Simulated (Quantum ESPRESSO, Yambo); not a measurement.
An input for Yambo 5.3.0 (SiC (F-43m)):

```
HF_and_locXC
gw0
dyson
ppa
em1d
rim_cut
RandQpts= 1000000
RandGvec= 1 RL
EXXRLvcs= 74 Ry
VXCRLvcs= 296 Ry
Chimod= "HARTREE"
% BndsRnXp
 1 | 103 |
%
NGsBlkXp= 17 Ry
% LongDrXp
 1 | 1 | 1 |
%
% GbndRnge
 1 | 37 |
%
DysSolver= "n"
ExtendOut
PPAPntXp= 27.21138 eV
% QPkrange
 1 | 1 | 3 | 6 |
 21 | 21 | 3 | 6 |
%
GTermKind= "BG"
GTermEn= 40.81708 eV
```

```sh
OMP_NUM_THREADS=1 mpirun -n 8 yambo -F gw7.in -J gw7,gw2_W -C gw7 > gw7.log
```

The stored states that it reads are on a 8×8×8 mesh. Symmetry: F-43m, No. 216, cubic system. The conventional cell has a = 4.358 Å, b = 4.358 Å, c = 4.358 Å, α = 90.00°, β = 90.00°, γ = 90.00°. Nearest to Si lie 4 C at 1.89 Å. Nearest to C lie 4 Si at 1.89 Å. Farther neighbours are not listed.

Question: Estimate wall time and host memory on 8 MPI ranks of Arm Neoverse V1, shared host.

It took 41 s; on shared hardware allow 21 s to 82 s. Peak host memory was 2.6 GiB.

The screening grows as filled bands × empty bands × pairs of k points, times the square of the screening basis for the matrix.

[Paths, hosts, dates, memory and timing lines, banners, echoed tables and standing remarks are left out of the program output.]

[Logs are printed without paths, hosts, clocks, repeated set-up lines and the standing remarks that a program may print on its own settings, such as how far it seeks lower states.]

[Runs of the session that timed out or met a known fault of the program may be left out.]

[Hosts, paths, dates, database ids (printed as entryN), source tags and the programs' standing remarks are cut or masked in the printed files.]

[This study's Quantum ESPRESSO runs used version 7.5.]
